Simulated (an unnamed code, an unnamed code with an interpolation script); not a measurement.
An input for the unnamed code (Al2ZnSe4 (I-4)):

```yaml
crystal:
  lattice:
    - [-2.7515, 2.7515, 5.45]
    - [2.7515, -2.7515, 5.45]
    - [2.7515, 2.7515, -5.45]
  atoms:
    - { symbol: Al, position: [0.75, 0.25, 0.5] }
    - { symbol: Al, position: [0.5, 0.5, 0.0] }
    - { symbol: Zn, position: [0.0, 0.0, 0.0] }
    - { symbol: Se, position: [0.38, 0.39, 0.51] }
    - { symbol: Se, position: [0.61, 0.12, 0.99] }
    - { symbol: Se, position: [0.88, 0.87, 0.49] }
    - { symbol: Se, position: [0.13, 0.62, 0.01] }
kpoints:
  mp_grid: { grid: [4, 4, 4] }
hamiltonian:
  xc: lda
  pseudopotentials: { kind: paw, paw: { folder: soft_1 }, xc_functional: pbe }
scf:
  occupations: { method: fixed }
gw:
  n_empty_bands: 688
  ecut_chi: 150.0
  qp_bands: [v12, c6]
  screening: { model: contour_deformation }
```

```sh
dft run input.yaml --threads 2 --pin off --max-ram 92160MiB --backend cuda --events-out ev --progress --plain --runs-dir out --devices 1 --max-vram 13GiB
```

Q: How long will it take on 1 × NVIDIA H100 80GB HBM3 (shared by 6 runs) with 2 threads of AMD EPYC 7R13 (Zen 3), shared host, and how much memory?

It took 3.6 min; on shared hardware allow 1.8 min to 7.2 min. Peak host memory was 2.3 GiB. The sizes that set the cost: 3219 plane waves a state, 14 irreducible k points, 729 bands summed, 711 plane waves in the screening and 9 SCF cycles.

The screening grows as filled bands × empty bands × pairs of k points, times the square of the screening basis for the matrix.

[Paths, hosts, dates, memory and timing lines, banners, echoed tables and standing remarks are left out of the program output.]

[Logs are printed without paths, hosts, clocks, repeated set-up lines and the standing remarks that a program may print on its own settings, such as how far it seeks lower states.]

[Runs of the session that timed out or met a known fault of the program may be left out.]

[Hosts, paths, dates, database ids (printed as entryN), source tags and the programs' standing remarks are cut or masked in the printed files.]
